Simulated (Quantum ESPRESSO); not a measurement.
## ZrPbO3 (Pm-3m): zone-centre phonons

Aim: the zone-centre modes of ZrPbO3 (Pm-3m).

Program: Quantum ESPRESSO 7.5. Level of theory: DFT LDA, scalar-relativistic, plane waves, PseudoDojo norm-conserving pseudopotentials. Results are calculated unless marked as measured.

## 1. Set-up

Symmetry: Pm-3m, No. 221, cubic system. The conventional cell has a = 4.209 Å, b = 4.209 Å, c = 4.209 Å, α = 90.00°, β = 90.00°, γ = 90.00°. Nearest to Zr lie 6 O at 2.10 Å. Nearest to Pb lie 12 O at 2.98 Å. Nearest to O lie 2 Zr at 2.10 Å. Farther neighbours and most contacts between anions are not listed.

## 2. A first look

Before anything dear is run, a loose run with smearing shows whether this is a metal and how far the cell is from rest.

Input file probe.in:

```
&control
   calculation = 'scf'
   prefix = 'x'
   outdir = './tmp'
   pseudo_dir = './pseudo'
   tprnfor = .true.
   tstress = .true.
   verbosity = 'high'
/
&system
   ibrav = 0
   nat = 5
   ntyp = 3
   ecutwfc = 92.0
   occupations = 'smearing'
   smearing = 'gaussian'
   degauss = 0.01
/
&electrons
   conv_thr = 1.0d-07
   mixing_beta = 0.7
   electron_maxstep = 100
/
ATOMIC_SPECIES
 Zr     91.2240  Zr.upf
 Pb    207.2000  Pb.upf
 O      15.9990  O.upf
CELL_PARAMETERS angstrom
     4.208933000    0.000000000    0.000000000
     0.000000000    4.208933000    0.000000000
     0.000000000    0.000000000    4.208933000
ATOMIC_POSITIONS crystal
 Zr     0.000000000   0.000000000   0.000000000
 Pb     0.500000000   0.500000000   0.500000000
 O      0.500000000   0.000000000   0.000000000
 O      0.000000000   0.000000000   0.500000000
 O      0.000000000   0.500000000   0.000000000
K_POINTS automatic
 4 4 4 0 0 0
```

Started as:

```sh
> OMP_NUM_THREADS=1 mpirun -n 4 pw.x -nk 4 -in probe.in > probe.out
```

The program printed:

```text
[banners, grids, parts of the stress and lines that vanish by symmetry left out]
Program PWSCF v.7.5
     Message from routine setup:
     using ibrav=0 with symmetry is DISCOURAGED, use correct ibrav instead
[...]
kinetic-energy cutoff     =      92.0000  Ry
     charge density cutoff     =     368.0000  Ry
     scf convergence threshold =      1.0E-07
[...]
Exchange-correlation= SLA  PW   NOGX NOGC
                           (   1   4   0   0   0   0   0)
[...]
48 Sym. Ops., with inversion, found
[...]
(     0          1          0      )
                  (     0          0          1      )
[...]
(  0.0000000  1.0000000  0.0000000 )
                  (  0.0000000  0.0000000  1.0000000 )
[...]
(     0         -1          0      )
                  (     0          0          1      )
[...]
( -1.0000000  0.0000000  0.0000000 )
                  (  0.0000000  1.0000000  0.0000000 )
[...]
number of k points=    10  Gaussian smearing, width (Ry)=  0.0100
[...]
End of self-consistent calculation
[...]
the Fermi energy is    10.0575 ev
!    total energy              =    -341.35423678 Ry
[...]
convergence has been achieved in   9 iterations
[...]
atom    1 type  1   force =     0.00000000    0.00000000    0.00000000
     atom    2 type  2   force =     0.00000000    0.00000000    0.00000000
     atom    3 type  3   force =     0.00000000    0.00000000    0.00000000
     atom    4 type  3   force =     0.00000000    0.00000000    0.00000000
     atom    5 type  3   force =     0.00000000    0.00000000    0.00000000
[...]
Total force =     0.000000     Total SCF correction =     0.000000
[...]
total   stress  (Ry/bohr**3)                   (kbar)     P=     -112.52
[...]
XML data file, charge density, pseudopotentials, collected wavefunctions

   JOB DONE.
```

It took 11 s on 4 MPI ranks of Arm Neoverse V1, shared host; 44 s of CPU time.

Numbers from this step:

```yaml
volume_per_atom: 14.91 Å³
pressure: -11.25 GPa
gap_on_the_k_mesh: 2.167 eV
```

A gap of 2.2 eV opens on this mesh, so the crystal is taken as an insulator; the start stands at -11 GPa.

## 3. Relaxation

The relaxation runs at a cutoff a fifth above that of the response, since stress converges more slowly with the basis than frequencies do. Forces and stress are brought to rest with tight thresholds.

Input file relax.in:

```
&control
   calculation = 'vc-relax'
   prefix = 'x'
   outdir = './tmp'
   pseudo_dir = './pseudo'
   tprnfor = .true.
   tstress = .true.
   forc_conv_thr = 2.0d-05
   etot_conv_thr = 1.0d-07
   nstep = 40
/
&system
   ibrav = 0
   nat = 5
   ntyp = 3
   ecutwfc = 110
   occupations = 'fixed'
   nbnd = 24
/
&electrons
   conv_thr = 1.0d-11
   mixing_beta = 0.7
   electron_maxstep = 100
/
&ions
/
&cell
   press_conv_thr = 0.2
/
ATOMIC_SPECIES
 Zr     91.2240  Zr.upf
 Pb    207.2000  Pb.upf
 O      15.9990  O.upf
CELL_PARAMETERS angstrom
     4.208933000    0.000000000    0.000000000
     0.000000000    4.208933000    0.000000000
     0.000000000    0.000000000    4.208933000
ATOMIC_POSITIONS crystal
 Zr     0.000000000   0.000000000   0.000000000
 Pb     0.500000000   0.500000000   0.500000000
 O      0.500000000   0.000000000   0.000000000
 O      0.000000000   0.000000000   0.500000000
 O      0.000000000   0.500000000   0.000000000
K_POINTS automatic
 6 6 6 0 0 0
```

Started as:

```sh
> OMP_NUM_THREADS=1 mpirun -n 4 pw.x -nk 4 -in relax.in > relax.out
```

The program printed:

```text
[banners, grids, parts of the stress and lines that vanish by symmetry left out]
[banner, memory and clock lines left out]
Program PWSCF v.7.5

[...]
kinetic-energy cutoff     =     110.0000  Ry
     charge density cutoff     =     440.0000  Ry
     scf convergence threshold =      1.0E-11
[...]
energy convergence thresh.=      1.0E-07
     force convergence thresh. =      2.0E-05
     press convergence thresh. =      2.0E-01
     Exchange-correlation= SLA  PW   NOGX NOGC
                           (   1   4   0   0   0   0   0)
[...]
48 Sym. Ops., with inversion, found
[...]
number of k points=    20
[...]
End of self-consistent calculation
[...]
highest occupied, lowest unoccupied level (ev):     8.9205   11.0941
!    total energy              =    -341.35524654 Ry
[...]
convergence has been achieved in  16 iterations
[...]
atom    1 type  1   force =     0.00000000    0.00000000    0.00000000
     atom    2 type  2   force =     0.00000000    0.00000000    0.00000000
     atom    3 type  3   force =     0.00000000    0.00000000    0.00000000
     atom    4 type  3   force =     0.00000000    0.00000000    0.00000000
     atom    5 type  3   force =     0.00000000    0.00000000    0.00000000
     Total force =     0.000000     Total SCF correction =     0.000000
[...]
total   stress  (Ry/bohr**3)                   (kbar)     P=     -112.84
[...]
number of bfgs steps    =   0
[...]
CELL_PARAMETERS (angstrom)
[...]
ATOMIC_POSITIONS (crystal)
Zr               0.0000000000        0.0000000000        0.0000000000
Pb               0.5000000000        0.5000000000        0.5000000000
O                0.5000000000        0.0000000000        0.0000000000
O                0.0000000000        0.0000000000        0.5000000000
[...]
New effective cutoffs (rho, wfc):  457.33  114.33
[...]
End of self-consistent calculation
[...]
highest occupied, lowest unoccupied level (ev):     9.7238   12.0718
!    total energy              =    -341.36911769 Ry
[...]
convergence has been achieved in   9 iterations
[...]
atom    1 type  1   force =     0.00000000    0.00000000    0.00000000
     atom    2 type  2   force =     0.00000000    0.00000000    0.00000000
     atom    3 type  3   force =     0.00000000    0.00000000    0.00000000
     atom    4 type  3   force =     0.00000000    0.00000000    0.00000000
     atom    5 type  3   force =     0.00000000    0.00000000    0.00000000
     Total force =     0.000000     Total SCF correction =     0.000000
[...]
total   stress  (Ry/bohr**3)                   (kbar)     P=      -26.16
[...]
number of bfgs steps    =   1
[...]
CELL_PARAMETERS (angstrom)
[...]
ATOMIC_POSITIONS (crystal)
[...]
New effective cutoffs (rho, wfc):  462.50  115.63
[...]
End of self-consistent calculation
[...]
highest occupied, lowest unoccupied level (ev):     9.9933   12.3665
!    total energy              =    -341.36973916 Ry
[...]
convergence has been achieved in  13 iterations
[...]
atom    1 type  1   force =     0.00000000    0.00000000    0.00000000
     atom    2 type  2   force =     0.00000000    0.00000000    0.00000000
     atom    3 type  3   force =     0.00000000    0.00000000    0.00000000
     atom    4 type  3   force =     0.00000000    0.00000000    0.00000000
[...]
Total force =     0.000000     Total SCF correction =     0.000000
[...]
total   stress  (Ry/bohr**3)                   (kbar)     P=        3.61
[...]
number of bfgs steps    =   2
[...]
CELL_PARAMETERS (angstrom)
[...]
ATOMIC_POSITIONS (crystal)
[...]
New effective cutoffs (rho, wfc):  461.88  115.47
[...]
End of self-consistent calculation
[...]
highest occupied, lowest unoccupied level (ev):     9.9583   12.3308
!    total energy              =    -341.36975050 Ry
[...]
convergence has been achieved in   9 iterations
[...]
Total force =     0.000000     Total SCF correction =     0.000000
[...]
total   stress  (Ry/bohr**3)                   (kbar)     P=       -0.09
[...]
number of bfgs steps    =   3
[...]
small trust_radius: resetting bfgs history
[...]
CELL_PARAMETERS (angstrom)
[...]
ATOMIC_POSITIONS (crystal)
[...]
New effective cutoffs (rho, wfc):  461.89  115.47
[...]
End of self-consistent calculation
[...]
highest occupied, lowest unoccupied level (ev):     9.9591   12.3316
!    total energy              =    -341.36975051 Ry
[...]
convergence has been achieved in   5 iterations
[...]
atom    3 type  3   force =     0.00000000    0.00000000    0.00000000
     atom    4 type  3   force =     0.00000000    0.00000000    0.00000000
     atom    5 type  3   force =     0.00000000    0.00000000    0.00000000
     Total force =     0.000000     Total SCF correction =     0.000000
[...]
total   stress  (Ry/bohr**3)                   (kbar)     P=       -0.01
[...]
bfgs converged in   5 scf cycles and   4 bfgs steps
[...]
End of BFGS Geometry Optimization
     Final enthalpy           =    -341.3697505107 Ry
     File ./tmp/x.bfgs deleted, as requested
[...]
CELL_PARAMETERS (angstrom)
[...]
ATOMIC_POSITIONS (crystal)
[...]
O                0.0000000000        0.0000000000        0.5000000000
O                0.0000000000        0.5000000000        0.0000000000
[...]
Final scf calculation at the relaxed structure.
[...]
kinetic-energy cutoff     =     110.0000  Ry
     charge density cutoff     =     440.0000  Ry
     scf convergence threshold =      1.0E-13
[...]
press convergence thresh. =      2.0E-01
     Exchange-correlation= SLA  PW   NOGX NOGC
                           (   1   4   0   0   0   0   0)
[...]
48 Sym. Ops., with inversion, found
[...]
number of k points=    20
[...]
End of self-consistent calculation
[...]
highest occupied, lowest unoccupied level (ev):     9.9591   12.3316
!    total energy              =    -341.36974178 Ry
[...]
convergence has been achieved in  18 iterations
[...]
atom    1 type  1   force =     0.00000000    0.00000000    0.00000000
     atom    2 type  2   force =     0.00000000    0.00000000    0.00000000
     atom    3 type  3   force =     0.00000000    0.00000000    0.00000000
     atom    4 type  3   force =     0.00000000    0.00000000    0.00000000
     atom    5 type  3   force =     0.00000000    0.00000000    0.00000000
     Total force =     0.000000     Total SCF correction =     0.000000
[...]
total   stress  (Ry/bohr**3)                   (kbar)     P=       -0.01
[...]
XML data file, charge density, pseudopotentials, collected wavefunctions
```

Wall time 2.8 min (4 MPI ranks).

Step by step:

```tsv
step	energy less that of the first step (eV)	largest force (eV/Å)	pressure (GPa)	volume (Å³)
1	0.0000	0.0000	-11.28	74.56
2	-0.1887	0.0000	-2.62	70.35
3	-0.1972	0.0000	0.36	69.18
4	-0.1973	0.0000	-0.01	69.32
5	-0.1973	0.0000	0.00	69.31
6	-0.1972	0.0000	0.00	69.31
```

```tsv
conventional cell, symmetrised	before	after	change
a (Å)	4.209	4.108	-2.4 %
b (Å)	4.209	4.108	-2.4 %
c (Å)	4.209	4.108	-2.4 %
volume (Å³/atom)	14.91	13.86	-7.0 %
```

Final coordinates:

```cif
data_structure
_symmetry_space_group_name_H-M 'P 1'
_symmetry_Int_Tables_number 1
_cell_length_a 4.1078
_cell_length_b 4.1078
_cell_length_c 4.1078
_cell_angle_alpha 90.000
_cell_angle_beta 90.000
_cell_angle_gamma 90.000
_cell_volume 69.31
loop_
_atom_site_label
_atom_site_type_symbol
_atom_site_fract_x
_atom_site_fract_y
_atom_site_fract_z
_atom_site_occupancy
Zr1 Zr 0.00000 0.00000 0.00000 1
Pb2 Pb 0.50000 0.50000 0.50000 1
O3 O 0.50000 0.00000 0.00000 1
O4 O 0.00000 0.00000 0.50000 1
O5 O 0.00000 0.50000 0.00000 1
```

The last row of the table of steps is pw.x's closing run on a basis chosen anew for the final cell, so its energy can jump.

Read from the output:

```yaml
volume_per_atom: 13.86 Å³
pressure: -0.001 GPa
gap_on_the_k_mesh: 2.373 eV
```

The volume changes by -7.0 % from the cell with which this run began.

## 4. Ground state

The response is built on this ground state, so it is converged far tighter than an energy would need. With a gap, occupations are fixed, which also allows the response to an electric field.

Input file scf.in:

```
&control
   calculation = 'scf'
   prefix = 'x'
   outdir = './tmp'
   pseudo_dir = './pseudo'
   tprnfor = .true.
   tstress = .true.
/
&system
   ibrav = 0
   nat = 5
   ntyp = 3
   ecutwfc = 92.0
   occupations = 'fixed'
   nbnd = 24
/
&electrons
   conv_thr = 1.0d-12
   mixing_beta = 0.7
   electron_maxstep = 100
/
ATOMIC_SPECIES
 Zr     91.2240  Zr.upf
 Pb    207.2000  Pb.upf
 O      15.9990  O.upf
CELL_PARAMETERS angstrom
     4.107766685    0.000000000    0.000000000
     0.000000000    4.107766685    0.000000000
     0.000000000    0.000000000    4.107766685
ATOMIC_POSITIONS crystal
 Zr     0.000000000   0.000000000   0.000000000
 Pb     0.500000000   0.500000000   0.500000000
 O      0.500000000   0.000000000   0.000000000
 O      0.000000000   0.000000000   0.500000000
 O      0.000000000   0.500000000   0.000000000
K_POINTS automatic
 8 8 8 0 0 0
```

Started as:

```sh
> OMP_NUM_THREADS=1 mpirun -n 4 pw.x -nk 4 -in scf.in > scf.out
```

The program printed:

```text
[banners, grids, parts of the stress and lines that vanish by symmetry left out]
[banner, memory and clock lines left out]
Program PWSCF v.7.5

[...]
kinetic-energy cutoff     =      92.0000  Ry
     charge density cutoff     =     368.0000  Ry
     scf convergence threshold =      1.0E-12
[...]
Exchange-correlation= SLA  PW   NOGX NOGC
                           (   1   4   0   0   0   0   0)
[...]
48 Sym. Ops., with inversion, found
[...]
number of k points=    35
[...]
End of self-consistent calculation
[...]
highest occupied, lowest unoccupied level (ev):     9.9589   12.3316
!    total energy              =    -341.36974245 Ry
[...]
convergence has been achieved in  15 iterations
[...]
atom    1 type  1   force =     0.00000000    0.00000000    0.00000000
     atom    2 type  2   force =     0.00000000    0.00000000    0.00000000
     atom    3 type  3   force =     0.00000000    0.00000000    0.00000000
     atom    4 type  3   force =     0.00000000    0.00000000    0.00000000
     atom    5 type  3   force =     0.00000000    0.00000000    0.00000000
     Total force =     0.000000     Total SCF correction =     0.000000
[...]
total   stress  (Ry/bohr**3)                   (kbar)     P=       -0.01
[...]
XML data file, charge density, pseudopotentials, collected wavefunctions
```

Run time: 41 s. Hardware: 4 MPI ranks; 2.7 min of CPU time.

The cell stands at -0.001 GPa, close enough for phonons.

(Part 1 of 3 ends here.)

[Host names and launcher messages were left out of these logs when they were recorded.]

[Logs are printed without paths, hosts, clocks, repeated set-up lines and the standing remarks that a program may print on its own settings, such as how far it seeks lower states.]

[Hosts, paths, dates, database ids (printed as entryN), source tags and the programs' standing remarks are cut or masked in the printed files.]
